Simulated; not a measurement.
# C (Fd-3m): Zn_C, q = −1, part 2 of 2

Aim: the structure, spin and electronic states of Zn_C in C (Fd-3m) with charge −1. The model is a cell of 128 host atoms with 1 C taken out and 1 Zn put in.

Plane-wave PAW DFT, PBEsol; relaxation and single points of a defect supercell at fixed charge in a uniform background.

So far: The structure; Relaxation, PBEsol.

## Step 3: Levels and charges at this geometry

Level of this step: plane-wave PAW DFT, PBEsol; single point of a charged defect supercell on the structure relaxed with PBEsol; PAW set soft_1.

Defect states can disperse in a cell of this size, so the energy is taken again at a 2×2×2 shifted mesh, on the relaxed structure. This run also reports how far each state near the gap is spread, and the spin density at the nuclei.

The sampling is now a 2×2×2 shifted mesh.

Input file qm1_M1.point/input.yaml:

```yaml
crystal:
  checkpoint: "../qm1_M1.relax.run"
  host: checkpoint
total_charge: -1
basis:
  ecutwfc: 420
  xc_grid: 2
hamiltonian:
  xc: pbesol
  pseudopotentials: { kind: paw, paw: { folder: soft_1 }, xc_functional: pbe }
kpoints:
  mp_grid: { grid: [2, 2, 2], shift: [0.5, 0.5, 0.5] }
magnetization:
  spin_polarized: true
  initial_magnetization: 1
  spin_locking: { lock_magnetization: hard }
scf:
  occupations: { method: fermi_dirac, width: 0.01 }
  max_iter: 80
output:
  forces: true
  eigenvalues: true
  charged_corrections:
    epsilon: 5.87
    static_epsilon: 5.87
    defect_position: [0.5, 0.5, 0.5]
  eigenstates: { localisation: true }
  populations: true
  efg: {}
checkpoint:
  read: "../qm1_M1.relax.run"
  write: "../qm1_M1.point.run"
  compress: false
  write_wavefunctions: false
  write_every: 100000
```

On the command line:

```
$ dft run input.yaml --threads 4 --pin off --max-ram 15073MiB --backend cpu --events-out ev --progress --plain --runs-dir out
```

Numbers of over 12 decimals in the logs are rounded to 6 here.

The log of the run:

```text
[...]
crystal.checkpoint: the structure is that of <dir>, a `relax` run, at its step 10: its result, under pbesol at a charge of -1 e; 128 atoms read, 0 with a starting moment; crystal.structure_sha256 for this input is
[...]
Crystal: 128 atoms, lattice volume = 718.100 Å³
Basis set: ecut = 420 eV, 14163 PW (Γ), exchange–correlation on 144×144×144 points (8 copies of the dense FFT grid, shifted against one another)
Bands: 389, of which v1, the nominal top of the filled ones, is band 261 counted from 1 (260 counted from 0)
Symmetry: 1 space group operations
[...]
k-points: 4 of 8 (time reversal used)
[...]
Stability of the state it starts from, as read at its close in the collinear treatment: not read negative (Ritz values of 1 − χ₀K, real part plus size of imaginary part, from 1.1 to 4.2, by its mixing steps under no symmetry); [...]
Starting moments: Σ|m| = 1 μB on 128 of 128 sites; this step starts from the density that it was given
[...]
iter 1 solved again at ethr=3.32e-5 eV; its pass at ethr=3.10e-3 eV (dr2=1.73e-1 eV) is discarded
[...]
SCF iter  10: F=-34583.213563 eV  HF=-34583.213563 eV  |F-HF|=1.46e-10  |Δ(HF+E_count)|=   1.21e-9  Δρ=1.75e-7 (↑1.37e-7 ↓1.75e-7)  dr2=3.04e-10  dr2_m=5.60e-11  M=1.000 μB ∫|m|=1.056 μB  ethr=1.00e-12  ⟨swp⟩=3.0  Hψ=5252  notcnv=0
SCF 1 converged in 10 iterations: F = -34583.213563 eV  dr2 = 3.04e-10
[...]
SCF converged after 10 iterations
[...]
Magnetization: 1.0000 μB (261.0000 up, 260.0000 down)
Absolute magnetization: 1.0580 μB (∫|ρ↑−ρ↓|, with the PAW one-centre terms)
[...]
Per-site moments (μB) at R_I (Å): [(-2.3857662068728707e-5, 0.634507), (0.000364541, 0.634231), (-6.582024666187352e-5, 0.634120), [... 125 left out ...]
Free energy (F): -34583.213563 eV
[...]
Internal energy: -34583.211588 eV  (E = F + TS)
E sigma→0 (E₀):  -34583.212576 eV
Entropy (-TS):   -0.001975 eV (-0.015 meV/atom)
Fermi energy:    15.032454 (↑ 16.465209, ↓ 15.032454) eV
[...]
--- Forces (eV/Å), atoms counted from 1 ---
  atom   1  C      0.03307967     0.03627029     0.03636082
  atom   2  C     -0.02672340    -0.03922577    -0.03943976
  [... 51 atoms left out ...]
  atom  54  C     -0.06098001     0.27124990     0.27974254
  atom  55  C      0.12489235    -0.14922927    -0.01959277
  [... 5 atoms left out ...]
  atom  61  C      0.12622009    -0.02094406    -0.15371351
  [... 15 atoms left out ...]
  atom  77  C      0.04556161    -0.01606541     0.00602144
  atom  78  C     -0.42986180     0.04385277     0.24094114
  [... 5 atoms left out ...]
  atom  84  C     -0.42922468     0.23239371     0.04594213
  atom  85  Zn     0.40108330    -0.19234659    -0.20073507
  atom  86  C     -0.08634169    -0.05172777    -0.04857336
  [... 22 atoms left out ...]
  atom 109  C      0.06217228    -0.01067088    -0.07961517
  [... 5 atoms left out ...]
  atom 115  C      0.06519010    -0.07372560    -0.01371047
  [... 13 atoms left out ...]
  max |Σ_I F_I| component: 2.79e-6 eV/Å
--- PAW observables at the nuclei: V_zz in 10²¹ V/m², potentials from the cell's mean, atoms counted from 1 ---
  [... 106 lines on atoms farther from the defect left out ...]
  atom  54  C  V_zz =    -3.141379   η = 0.0930   by run symmetry: allowed
            electrostatic potential = -421.142333 V   contact ρ = 859.794950 e/Å³   contact ρ_s (e/Å³): all electrons +0.128625, valence +0.308714
  atom  55  C  V_zz =    -0.591775   η = 0.1978   by run symmetry: allowed
[...]
atom  61  C  V_zz =    -0.590006   η = 0.2004   by run symmetry: allowed
[...]
atom  77  C  V_zz =    -0.826533   η = 0.1378   by run symmetry: allowed
[...]
atom  78  C  V_zz =    -3.690263   η = 0.0900   by run symmetry: allowed
[...]
atom  84  C  V_zz =    -3.696537   η = 0.0892   by run symmetry: allowed
[...]
atom  85  Zn V_zz =   +10.421910   η = 0.7428   by run symmetry: allowed
[...]
atom  86  C  V_zz =    -4.973959   η = 0.0109   by run symmetry: allowed
[...]
atom 109  C  V_zz =    -0.594639   η = 0.0823   by run symmetry: allowed
[...]
atom 115  C  V_zz =    -0.596386   η = 0.0792   by run symmetry: allowed
[...]
--- Charged-cell corrections in eV (Makov–Payne, q = -1.000 e, ε = 5.870) ---
[...]
E_corr1          = +0.395605  (monopole, q²α_M/2εL)
[...]
--- Band table (eV; the first three rows and the last of 8) ---
[...]
[... further k-points left out ...]
--- Löwdin populations: 128 sites ---
  site symbol       q [e]    m [muB]
     0      C      3.9922    -0.0001
     1      C      3.9925     0.0006
  [... 51 atoms left out ...]
    53      C      4.3476     0.2550
    54      C      3.9930    -0.0016
  [... 5 atoms left out ...]
    60      C      3.9931    -0.0016
  [... 15 atoms left out ...]
    76      C      3.9901    -0.0034
    77      C      4.3850     0.1861
  [... 5 atoms left out ...]
    83      C      4.3854     0.1853
    84     Zn     10.4205     0.0359
    85      C      4.4661     0.0361
  [... 22 atoms left out ...]
   108      C      3.9942     0.0018
  [... 5 atoms left out ...]
   114      C      3.9941     0.0018
  [... 13 atoms left out ...]
  spilling = 0.003777 (of n_electrons = 521.000000)
```

Elapsed: 5.2 min, on 4 threads of Arm Neoverse V1, shared host; peak memory 5.6 GiB.

Under PBEsol at a 2×2×2 shifted mesh the largest force component on this structure is 0.43 eV/Å, so it isn't at rest in these settings.

States next to the filling edge at the first k-point, on the run's own zero (eigenstates.tsv). The participation number counts the atoms that a state is spread over, of 128; bands count from 0.

| spin | band | energy (eV) | occupation | participation | largest share on | share |
| --- | --- | --- | --- | --- | --- | --- |
| down | 253 | 12.317 | 1.00 | 112.5 | C107 | 0.01 |
| down | 254 | 12.323 | 1.00 | 111.7 | C110 | 0.01 |
| down | 255 | 12.729 | 1.00 | 118.8 | C86 | 0.01 |
| down | 256 | 13.190 | 1.00 | 114.4 | C84 | 0.02 |
| down | 257 | 13.191 | 1.00 | 115.2 | C54 | 0.02 |
| down | 258 | 14.885 | 1.00 | 7.6 | C86 | 0.30 |
| down | 259 | 15.052 | 0.13 | 9.1 | C84 | 0.20 |
| down | 260 | 15.264 | 0.00 | 9.7 | C54 | 0.25 |
| down | 261 | 18.130 | 0.00 | 114.8 | C31 | 0.01 |
| down | 262 | 18.147 | 0.00 | 115.7 | C96 | 0.01 |
| down | 263 | 18.192 | 0.00 | 114.2 | C43 | 0.02 |
| up | 255 | 12.720 | 1.00 | 117.9 | C86 | 0.01 |
| up | 256 | 13.166 | 1.00 | 111.9 | C54 | 0.02 |
| up | 257 | 13.169 | 1.00 | 111.5 | C78 | 0.02 |
| up | 258 | 14.773 | 1.00 | 8.0 | C86 | 0.29 |
| up | 259 | 14.819 | 1.00 | 9.6 | C84 | 0.19 |
| up | 260 | 14.956 | 1.00 | 11.8 | C54 | 0.20 |
| up | 261 | 18.125 | 0.00 | 114.9 | C31 | 0.01 |
| up | 262 | 18.141 | 0.00 | 115.7 | C96 | 0.01 |
| up | 263 | 18.186 | 0.00 | 114.5 | C43 | 0.02 |
| up | 264 | 18.205 | 0.00 | 115.5 | C71 | 0.01 |
| up | 265 | 18.209 | 0.00 | 116.3 | C75 | 0.01 |

Löwdin populations of the atoms near the centre, and their excess over far atoms of the same element, which can also hold differences between inequivalent host sites (the log counts sites from 0):

| atom | distance from the centre (Å) | electrons | excess |
| --- | --- | --- | --- |
| Zn85 | 0.03 | 10.420 | - |
| C54 | 1.78 | 4.348 | 0.355 |
| C78 | 1.79 | 4.385 | 0.392 |
| C84 | 1.79 | 4.385 | 0.393 |
| C86 | 1.79 | 4.466 | 0.474 |
| C55 | 2.53 | 3.993 | 0.000 |
| C61 | 2.53 | 3.993 | 0.000 |
| C109 | 2.54 | 3.994 | 0.002 |

The largest moments in the atoms' spheres: C54 0.10, Zn85 0.08, C78 0.07, C84 0.07, C86 0.01, C30 0.01 μB.

Contact couplings A = (2/3) μ0 ge μB gN μN ρs / (2S h), for each element's most abundant magnetic isotope:

| atom | isotope | distance from the centre (Å) | contact spin density (e/Å³) | A (MHz) |
| --- | --- | --- | --- | --- |
| C54 | 13C | 1.78 | 0.129 | 21.4 |
| Zn85 | 67Zn | 0.03 | -0.471 | -19.5 |
| C78 | 13C | 1.79 | 0.0861 | 14.3 |
| C84 | 13C | 1.79 | 0.0855 | 14.2 |
| C30 | 13C | 3.89 | 0.0604 | 10.1 |
| C24 | 13C | 3.89 | 0.0603 | 10.0 |
| C70 | 13C | 3.90 | 0.0491 | 8.2 |
| C82 | 13C | 3.90 | 0.0489 | 8.1 |
| C22 | 13C | 3.90 | 0.0481 | 8.0 |
| C102 | 13C | 3.89 | 0.0456 | 7.6 |

## Step 4: Outcome

| Property | Result |
| --- | --- |
| charge | −1 |
| total moment | 1.00 μB, locked in the input |
| energy gained in the first finished relaxation of this state as set up | 13.28 eV, from the randomly displaced start |
| largest displacement from the ideal sites | 0.25 Å |
| neighbours of Zn85 | C 1.77, C 1.78, C 1.78, C 1.81, C 2.52, C 2.52, C 2.54, C 2.54, C 2.55, C 2.55, C 2.55, C 2.56, C 2.56, C 2.57 Å |
| correction by place-levels, image charge and alignment (PBEsol) | 0.24 eV |
| move of Zn85 off its site | 0.03 Å |
| states at the filling edge | filled in part |

What this shows: At charge −1 the cell relaxes by 13.28 eV from its start (a figure that depends in part on that start) in its first finished relaxation; after the last one (PBEsol) atoms stand up to 0.25 Å from the ideal sites. place-levels (PBEsol) holds charge −1 at 1 μB, and puts (0/−1) at 1.49 eV and (−1/−2) at 2.69 eV above the valence top, with a gap of 4.02 eV. The energy fell by 13.278 eV from the randomly displaced start; against the sites as typed, C86 ends farthest off, by 0.25 Å. Against a neutral run at the same places, place-levels reads the difference in charge as narrow (1.33 Å where it is widest against the cell, wide from 1.42 Å); the carrier so read can be that of either run. Under PBEsol at a 2×2×2 shifted mesh, some levels at the filling edge are filled in part, under a smearing of 0.01 eV. Limits: PBEsol makes the gap too small and tends to spread out bound carriers; force components of up to 0.43 eV/Å remain in a run at the final settings.

[Logs are printed without paths, hosts, clocks, repeated set-up lines and the standing remarks that a program may print on its own settings, such as how far it seeks lower states.]

[Hosts, paths, dates, database ids (printed as entryN), source tags and the programs' standing remarks are cut or masked in the printed files.]

[A defect's name tells the site on which it was built; relaxed atoms can leave that site.]

[For some hosts the program warned that the k-mesh of the response run may be too coarse for force constants and the static dielectric constant; such warnings are not shown here.]
